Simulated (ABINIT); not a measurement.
**BiTeI (P3m1): changed settings of a GW run in ABINIT**

What do changed inputs do to GW on BiTeI (P3m1)?

Method: LDA and many-body steps on it, plane waves, in ABINIT 10.8.3.

### Step 1. Starting point

Symmetry: P3m1, No. 156, trigonal system. The conventional cell has a = 4.339 Å, b = 4.339 Å, c = 6.854 Å, α = 90.00°, β = 90.00°, γ = 120.00°. Bi has 3 Te at 3.02 Å and 3 I at 3.25 Å nearest. Nearest to Te lie 3 Bi at 3.02 Å. Nearest to I lie 3 Bi at 3.25 Å. Farther neighbours and most contacts between anions are not listed.

 The runs that relaxed it are not among those shown. Spin-orbit coupling is left out unless a step names it.

### Step 2. Screening, 3×3×2 mesh, 167 bands, screening to 136.1 eV

This step: ABINIT 10.8.3; RPA screening on LDA, plane waves, norm-conserving pseudopotentials.

The RPA dielectric matrix is built and inverted for each q.

run.abi

```
acell 3*1.0 Angstrom
rprim 
  4.339000001720 -0.000000000399 0.000000000000
  -2.169500000514 3.757684228710 0.000000000000
  0.000000000000 0.000000000000 6.854000000000
ntypat 3
znucl 83 52 53
natom 3
typat 1 2 3
xred 
  -0.000000000000 -0.000000000000 0.921045105949
  0.666666666667 0.333333333333 0.674954292903
  0.333333333333 0.666666666667 0.223300591148
pp_dirpath "pseudos"
pseudos "Bi.upf, Te.upf, I.upf"
ecut 34
ngkpt 3 3 2
nshiftk 1
shiftk 0 0 0
kptopt 1
chksymbreak 0
istwfk *1
occopt 1
irdwfk 1
optdriver 3
nband 167
ecuteps 5
inclvkb 2
awtr 1
symchi 1
indata_prefix "in"
outdata_prefix "out"
tmpdata_prefix "tmp"
```

On the command line:

```console
OMP_NUM_THREADS=1 mpirun -n 8 abinit run.abi > log
```

The program printed:

```text
.Version 10.8.3 of ABINIT. v10.8.2 released Aug 2026.

 Symmetries : space group P3 m 1 (#156); Bravais hP (primitive hexag.)
[... echo of the input left out ...]
== DATASET  1 ==================================================================
-   mpi_nproc: 8, omp_nthreads: 1 (-1 if OMP is not activated)

--- !DatasetInfo
iteration_state: {dtset: 1, }
dimensions: {natom: 3, nkpt: 6, mband: 167, nsppol: 1, nspinor: 1, nspden: 1, mpw: 7173, }
cutoff_energies: {ecut:  34.0, pawecutdg:  -1.0, }
electrons: {nelect:   3.80000000E+01, charge:   0.00000000E+00, occopt:   1.00000000E+00, tsmear:   1.00000000E-02, }

 SCREENING: Calculation of the susceptibility and dielectric matrices

 Based on a program developped by R.W. Godby, V. Olevano, G. Onida, and L. Reining.
 Incorporated in ABINIT by V. Olevano, G.-M. Rignanese, and M. Torrent.
.Using double precision arithmetic ; gwpc =  8

[... cell and pseudopotentials left out ...]
--------------------------------------------------------------------------------

 ==== K-mesh for the wavefunctions ====
 Number of points in the irreducible wedge :     6
[... list of points left out ...]
 Together with  6 symmetry operations and time-reversal symmetry
 yields    18 points in the full Brillouin Zone.

 ==== Q-mesh for the screening function ====
 Number of points in the irreducible wedge :     6
[... list of points left out ...]
 Together with  6 symmetry operations and time-reversal symmetry
 yields    18 points in the full Brillouin Zone.

 setmesh: FFT mesh size selected  =    25x   25x   48
          total number of points  =        30000

 vcoul_init : cutoff-mode = AUXILIARY_FUNCTION
 q-points for optical limit:   1
     1)      0.000010    0.000020    0.000030

- screening: taking advantage of time-reversal symmetry
- Maximum band index for partially occupied states nbvw = 19
- Remaining bands to be divided among processors   nbcw = 148
- Number of bands treated by each node ~18

 Number of electrons calculated from density =   38.0000; Expected =   38.0000
 average of density, n =  0.050389
 r_s =    1.6795
 omega_plasma =   21.6532 [eV]

 calculating chi0 at frequencies [eV] :
  1    0.000000E+00    0.000000E+00
  2    0.000000E+00    2.165320E+01

--------------------------------------------------------------------------------
  q-point number  1        q = ( 0.000000, 0.000000, 0.000000) [r.l.u.]
--------------------------------------------------------------------------------
[... chi0 elements left out ...]
 For q-point:  0.000010 0.000020 0.000030
  dielectric constant =  15.6170
  dielectric constant without local fields =  18.9498

  Average fulfillment of the sum rule on Im[epsilon] for q-point    1 :     89.69  [%]
[... wings left out ...]
  q-point number  2        q = ( 0.333333, 0.000000, 0.000000) [r.l.u.]
--------------------------------------------------------------------------------
[... chi0 elements left out ...]
  Average fulfillment of the sum rule on Im[epsilon] for q-point    2 :     98.06  [%]

 [... 4 further q-points ...]
```

Elapsed: 25 s, on 8 MPI ranks of Arm Neoverse V2, shared host; peak memory 1.8 GiB.

Numbers from this step:

- ε∞ with local fields, on this mesh, along the program's q direction: 15.62
- the same without local fields: 18.95
- plasma frequency: 21.65 eV
- plane waves in the screening matrix: 391

Local fields lower ε∞ by 18 %. On a Γ-centred mesh this coarse the value itself is usually too large, while a short band sum pulls it down.

### Step 3. Base

The self-energy is evaluated for the states that the input lists, and the levels follow from it, in one-shot runs by the linearised quasiparticle equation.

This step: G0W0 on LDA, plane waves, norm-conserving pseudopotentials.

run.abi, as its differences from that of step 2:

```diff
@@ -24,8 +24,17 @@
 irdwfk 1
-optdriver 3
+optdriver 4
 nband 167
+gwcalctyp 0
+ecutsigx 34
+symsigma 1
+nkptgw 2
+kptgw 
+  0.0000000000 0.0000000000 0.5000000000
+  0.0000000000 0.0000000000 0.0000000000
+bdgw 
+  17 22
+  17 22
 ecuteps 5
-inclvkb 2
-awtr 1
-symchi 1
+irdscr 1
+ppmodel 1
 indata_prefix "in"
```

The program printed:

```text
.Version 10.8.3 of ABINIT. v10.8.2 released Aug 2026.

 Symmetries : space group P3 m 1 (#156); Bravais hP (primitive hexag.)
[... echo of the input left out ...]
== DATASET  1 ==================================================================
-   mpi_nproc: 8, omp_nthreads: 1 (-1 if OMP is not activated)

--- !DatasetInfo
iteration_state: {dtset: 1, }
dimensions: {natom: 3, nkpt: 6, mband: 167, nsppol: 1, nspinor: 1, nspden: 1, mpw: 7173, }
cutoff_energies: {ecut:  34.0, pawecutdg:  -1.0, }
electrons: {nelect:   3.80000000E+01, charge:   0.00000000E+00, occopt:   1.00000000E+00, tsmear:   1.00000000E-02, }

 SIGMA: Calculation of the GW corrections

 Based on a program developped by R.W. Godby, V. Olevano, G. Onida, and L. Reining.
 Incorporated in ABINIT by V. Olevano, G.-M. Rignanese, and M. Torrent.
.Using double precision arithmetic ; gwpc =  8

[... cell and pseudopotentials left out ...]
--------------------------------------------------------------------------------

 ==== K-mesh for the wavefunctions ====
 Number of points in the irreducible wedge :     6
[... list of points left out ...]
 Together with  6 symmetry operations and time-reversal symmetry
 yields    18 points in the full Brillouin Zone.

 ==== Q-mesh for screening function ====
 Number of points in the irreducible wedge :     6
[... list of points left out ...]
 Together with  6 symmetry operations and time-reversal symmetry
 yields    18 points in the full Brillouin Zone.

 vcoul_init : cutoff-mode = AUXILIARY_FUNCTION
 q-points for optical limit:   1
     1)      0.000010    0.000020    0.000030
 setmesh: FFT mesh size selected  =    40x   40x   72
          total number of points  =       115200

 Number of electrons calculated from density =   38.0000; Expected =   38.0000
 average of density, n =  0.050389
 r_s =    1.6795
 omega_plasma =   21.6532 [eV]

 === KS Band Gaps ===
  >>>> For spin  1
   Minimum direct gap =   1.1181 [eV], located at k-point      :   0.0000  0.0000  0.5000
   Fundamental gap    =   1.1181 [eV], Top of valence bands at :   0.0000  0.0000  0.5000
                                       Bottom of conduction at :   0.0000  0.0000  0.5000
 SIGMA fundamental parameters:
 PLASMON POLE MODEL  1
 number of plane-waves for SigmaX                 7173
 number of plane-waves for SigmaC and W            391
 number of plane-waves for wavefunctions          7173
 number of bands                                   167
 number of independent spin polarizations            1
 number of spinorial components                      1
 number of k-points in IBZ                           6
 number of q-points in IBZ                           6
 number of symmetry operations                       6
 number of k-points in BZ                           18
 number of q-points in BZ                           18
 number of frequencies for dSigma/dE                 9
 frequency step for dSigma/dE [eV]                0.25
 number of omega for Sigma on real axis              0
 max omega for Sigma on real axis  [eV]           0.00
 zcut for avoiding poles [eV]                     0.10

 EPSILON^-1 parameters (SCR file):
 dimension of the eps^-1 matrix on file            391
 dimension of the eps^-1 matrix used               391
 number of plane-waves for wavefunctions          7173
 number of bands                                   167
 number of q-points in IBZ                           6
 number of frequencies                               2
 number of real frequencies                          1
 number of imag frequencies                          1

 matrix elements of self-energy operator (all in [eV])

 Perturbative Calculation

--- !SelfEnergy_ee
iteration_state: {dtset: 1, }
kpoint     : [   0.000,    0.000,    0.500, ]
spin       : 1
KS_gap     :    1.118
QP_gap     :    1.576
Delta_QP_KS:    0.457
data: !SigmaeeData |
     Band     E0 <VxcDFT>   SigX SigC(E0)      Z dSigC/dE  Sig(E)    E-E0       E
       17   2.320 -11.982 -14.297   1.681   0.779  -0.284 -12.476  -0.494   1.826
       18   2.320 -11.982 -14.297   1.681   0.779  -0.284 -12.476  -0.494   1.826
       19   2.933 -12.013 -13.441   0.970   0.784  -0.276 -12.372  -0.360   2.573
       20   4.051 -10.935  -7.905  -2.907   0.795  -0.259 -10.837   0.098   4.149
       21   4.757 -11.357  -8.547  -2.769   0.790  -0.266 -11.325   0.032   4.789
       22   4.757 -11.357  -8.547  -2.769   0.790  -0.266 -11.325   0.032   4.789

--- !SelfEnergy_ee
iteration_state: {dtset: 1, }
kpoint     : [   0.000,    0.000,    0.000, ]
spin       : 1
KS_gap     :    2.321
QP_gap     :    2.953
Delta_QP_KS:    0.632
data: !SigmaeeData |
     Band     E0 <VxcDFT>   SigX SigC(E0)      Z dSigC/dE  Sig(E)    E-E0       E
[...]
20   4.503 -10.960  -7.843  -2.950   0.789  -0.267 -10.828   0.132   4.635
       21   5.048 -11.603  -8.733  -2.829   0.787  -0.270 -11.571   0.033   5.080
       22   5.048 -11.603  -8.733  -2.829   0.787  -0.270 -11.571   0.033   5.080

== END DATASET(S) ==============================================================
================================================================================

 -outvars: echo values of variables after computation  --------
           etotal      0.0000000000E+00
            nband         167
             nkpt           6
          spgroup         156
 [... the other variables as echoed above ...]

 Calculation completed.
```

Elapsed: 13 s, on 8 MPI ranks; peak memory 1.7 GiB.

This step gave:

- G0W0 gap on the points computed: 1.576 eV
- starting gap on the mesh: 1.118 eV
- k of the valence top: 0, 0, 0.5
- k of the conduction bottom: 0, 0, 0.5
- Z at the valence top: 0.784
- Z at the conduction bottom: 0.795
- least direct G0W0 gap on the computed points: 1.576 eV

The gap on the mesh goes from 1.12 eV to 1.58 eV, a correction of +0.46 eV.

### Step 4. Smaller part of the screening matrix

run.abi, as its differences from that of step 3:

```diff
@@ -36,3 +36,3 @@
   17 22
-ecuteps 5
+ecuteps 1.2
 irdscr 1
```

The program printed:

```text
.Version 10.8.3 of ABINIT. v10.8.2 released Aug 2026.

 Symmetries : space group P3 m 1 (#156); Bravais hP (primitive hexag.)
[... echo of the input left out ...]
== DATASET  1 ==================================================================
-   mpi_nproc: 8, omp_nthreads: 1 (-1 if OMP is not activated)

--- !DatasetInfo
iteration_state: {dtset: 1, }
dimensions: {natom: 3, nkpt: 6, mband: 167, nsppol: 1, nspinor: 1, nspden: 1, mpw: 7173, }
cutoff_energies: {ecut:  34.0, pawecutdg:  -1.0, }
electrons: {nelect:   3.80000000E+01, charge:   0.00000000E+00, occopt:   1.00000000E+00, tsmear:   1.00000000E-02, }

 SIGMA: Calculation of the GW corrections

 Based on a program developped by R.W. Godby, V. Olevano, G. Onida, and L. Reining.
 Incorporated in ABINIT by V. Olevano, G.-M. Rignanese, and M. Torrent.
.Using double precision arithmetic ; gwpc =  8

[... cell and pseudopotentials left out ...]
--------------------------------------------------------------------------------

 ==== K-mesh for the wavefunctions ====
 Number of points in the irreducible wedge :     6
[... list of points left out ...]
 Together with  6 symmetry operations and time-reversal symmetry
 yields    18 points in the full Brillouin Zone.

 ==== Q-mesh for screening function ====
 Number of points in the irreducible wedge :     6
[... list of points left out ...]
 Together with  6 symmetry operations and time-reversal symmetry
 yields    18 points in the full Brillouin Zone.

 vcoul_init : cutoff-mode = AUXILIARY_FUNCTION
 q-points for optical limit:   1
     1)      0.000010    0.000020    0.000030
 setmesh: FFT mesh size selected  =    40x   40x   72
          total number of points  =       115200

 Number of electrons calculated from density =   38.0000; Expected =   38.0000
[...]
number of omega for Sigma on real axis              0
 max omega for Sigma on real axis  [eV]           0.00
 zcut for avoiding poles [eV]                     0.10

 EPSILON^-1 parameters (SCR file):
 dimension of the eps^-1 matrix on file            391
 dimension of the eps^-1 matrix used                43
 number of plane-waves for wavefunctions          7173
 number of bands                                   167
 number of q-points in IBZ                           6
 number of frequencies                               2
 number of real frequencies                          1
 number of imag frequencies                          1

 matrix elements of self-energy operator (all in [eV])

 Perturbative Calculation

--- !SelfEnergy_ee
iteration_state: {dtset: 1, }
kpoint     : [   0.000,    0.000,    0.500, ]
spin       : 1
KS_gap     :    1.118
QP_gap     :    1.453
Delta_QP_KS:    0.335
data: !SigmaeeData |
     Band     E0 <VxcDFT>   SigX SigC(E0)      Z dSigC/dE  Sig(E)    E-E0       E
       17   2.320 -11.982 -14.297   2.029   0.793  -0.261 -12.209  -0.227   2.093
       18   2.320 -11.982 -14.297   2.029   0.793  -0.261 -12.209  -0.227   2.093
       19   2.933 -12.013 -13.441   1.271   0.798  -0.253 -12.138  -0.126   2.807
[...]
--- !SelfEnergy_ee
iteration_state: {dtset: 1, }
kpoint     : [   0.000,    0.000,    0.000, ]
spin       : 1
KS_gap     :    2.321
QP_gap     :    2.842
Delta_QP_KS:    0.521
data: !SigmaeeData |
     Band     E0 <VxcDFT>   SigX SigC(E0)      Z dSigC/dE  Sig(E)    E-E0       E
[...]
21   5.048 -11.603  -8.733  -2.635   0.799  -0.251 -11.415   0.188   5.236
       22   5.048 -11.603  -8.733  -2.635   0.799  -0.251 -11.415   0.188   5.236

== END DATASET(S) ==============================================================
================================================================================

 -outvars: echo values of variables after computation  --------
           etotal      0.0000000000E+00
            nband         167
             nkpt           6
          spgroup         156
 [... the other variables as echoed above ...]

 Calculation completed.
```

Wall time 4 s (8 MPI ranks); peak memory 1 GiB; 31 s of CPU time.

Numbers from this step:

```
G0W0 gap on the points computed              : 1.453 eV
starting gap on the mesh                     : 1.118 eV
k of the valence top                         : 0, 0, 0.5
k of the conduction bottom                   : 0, 0, 0.5
Z at the valence top                         : 0.798
Z at the conduction bottom                   : 0.804
least direct G0W0 gap on the computed points : 1.453 eV
```

### Step 5. Broadening of the poles

run.abi, as its differences from that of step 4:

```diff
@@ -36,5 +36,6 @@
   17 22
-ecuteps 1.2
+ecuteps 5
 irdscr 1
 ppmodel 1
+zcut 0.01 eV
 indata_prefix "in"
```

The program printed:

```text
.Version 10.8.3 of ABINIT. v10.8.2 released Aug 2026.

 Symmetries : space group P3 m 1 (#156); Bravais hP (primitive hexag.)
[... echo of the input left out ...]
== DATASET  1 ==================================================================
-   mpi_nproc: 8, omp_nthreads: 1 (-1 if OMP is not activated)

--- !DatasetInfo
iteration_state: {dtset: 1, }
dimensions: {natom: 3, nkpt: 6, mband: 167, nsppol: 1, nspinor: 1, nspden: 1, mpw: 7173, }
cutoff_energies: {ecut:  34.0, pawecutdg:  -1.0, }
[...]
Band     E0 <VxcDFT>   SigX SigC(E0)      Z dSigC/dE  Sig(E)    E-E0       E
[...]
21   5.048 -11.603  -8.733  -2.829   0.787  -0.270 -11.571   0.033   5.080
       22   5.048 -11.603  -8.733  -2.829   0.787  -0.270 -11.571   0.033   5.080

== END DATASET(S) ==============================================================
================================================================================

 -outvars: echo values of variables after computation  --------
           etotal      0.0000000000E+00
            nband         167
             nkpt           6
          spgroup         156
 [... the other variables as echoed above ...]

 Calculation completed.
```

Wall time 12 s (8 MPI ranks); peak memory 1.7 GiB; 99 s of CPU time.

Numbers from this step:

| Item | Value |
| --- | --- |
| G0W0 gap on the points computed | 1.576 eV |
| starting gap on the mesh | 1.118 eV |
| k of the valence top | 0, 0, 0.5 |
| k of the conduction bottom | 0, 0, 0.5 |
| least direct G0W0 gap on the computed points | 1.576 eV |

Against G0W0 in ABINIT (3×3×2 mesh, 167 bands, screening to 136.1 eV, Godby-Needs plasmon pole), the gap moves by +0.000 eV.

### Step 6. No symmetry in the self-energy

run.abi, as its differences from that of step 5:

```diff
@@ -28,3 +28,3 @@
 ecutsigx 34
-symsigma 1
+symsigma 0
 nkptgw 2
@@ -39,3 +39,2 @@
 ppmodel 1
-zcut 0.01 eV
 indata_prefix "in"
```

The program printed:

```text
.Version 10.8.3 of ABINIT. v10.8.2 released Aug 2026.

 Symmetries : space group P3 m 1 (#156); Bravais hP (primitive hexag.)
[... echo of the input left out ...]
== DATASET  1 ==================================================================
-   mpi_nproc: 8, omp_nthreads: 1 (-1 if OMP is not activated)

--- !DatasetInfo
iteration_state: {dtset: 1, }
dimensions: {natom: 3, nkpt: 6, mband: 167, nsppol: 1, nspinor: 1, nspden: 1, mpw: 7173, }
cutoff_energies: {ecut:  34.0, pawecutdg:  -1.0, }
[...]
Band     E0 <VxcDFT>   SigX SigC(E0)      Z dSigC/dE  Sig(E)    E-E0       E
[...]
21   5.048 -11.603  -8.733  -2.829   0.787  -0.270 -11.571   0.033   5.080
       22   5.048 -11.603  -8.733  -2.829   0.787  -0.270 -11.571   0.033   5.080

== END DATASET(S) ==============================================================
================================================================================

 -outvars: echo values of variables after computation  --------
           etotal      0.0000000000E+00
            nband         167
             nkpt           6
          spgroup         156
 [... the other variables as echoed above ...]

 Calculation completed.
```

Wall time 31 s (8 MPI ranks); peak memory 1.7 GiB; 4.1 min of CPU time.

This step gave:

```yaml
g0w0_gap_on_the_points_computed: 1.576 eV
starting_gap_on_the_mesh: 1.118 eV
k_of_the_valence_top: 0, 0, 0.5
k_of_the_conduction_bottom: 0, 0, 0.5
least_direct_g0w0_gap_on_the_computed_points: 1.576 eV
```

Against G0W0 in ABINIT (3×3×2 mesh, 167 bands, screening to 136.1 eV, Godby-Needs plasmon pole), the gap moves by +0.000 eV.

(Continued in part 2 of 2.)

[Paths, hosts, dates, memory and timing lines, banners, echoed tables and standing remarks are left out of the program output.]

[Logs are printed without paths, hosts, clocks, repeated set-up lines and the standing remarks that a program may print on its own settings, such as how far it seeks lower states.]

[Runs of the session that timed out or met a known fault of the program may be left out.]

[Hosts, paths, dates, database ids (printed as entryN), source tags and the programs' standing remarks are cut or masked in the printed files.]

[G0W0 gaps are taken among the corrected bands and points alone; a level outside them can change the order at an edge.]

[Where the unnamed code stands beside ABINIT at settings called matched, ABINIT's density can come from a denser mesh and the files from another edition; pairs whose starting gaps differed by over 0.03 eV were left out, so agreement reads better than it is.]
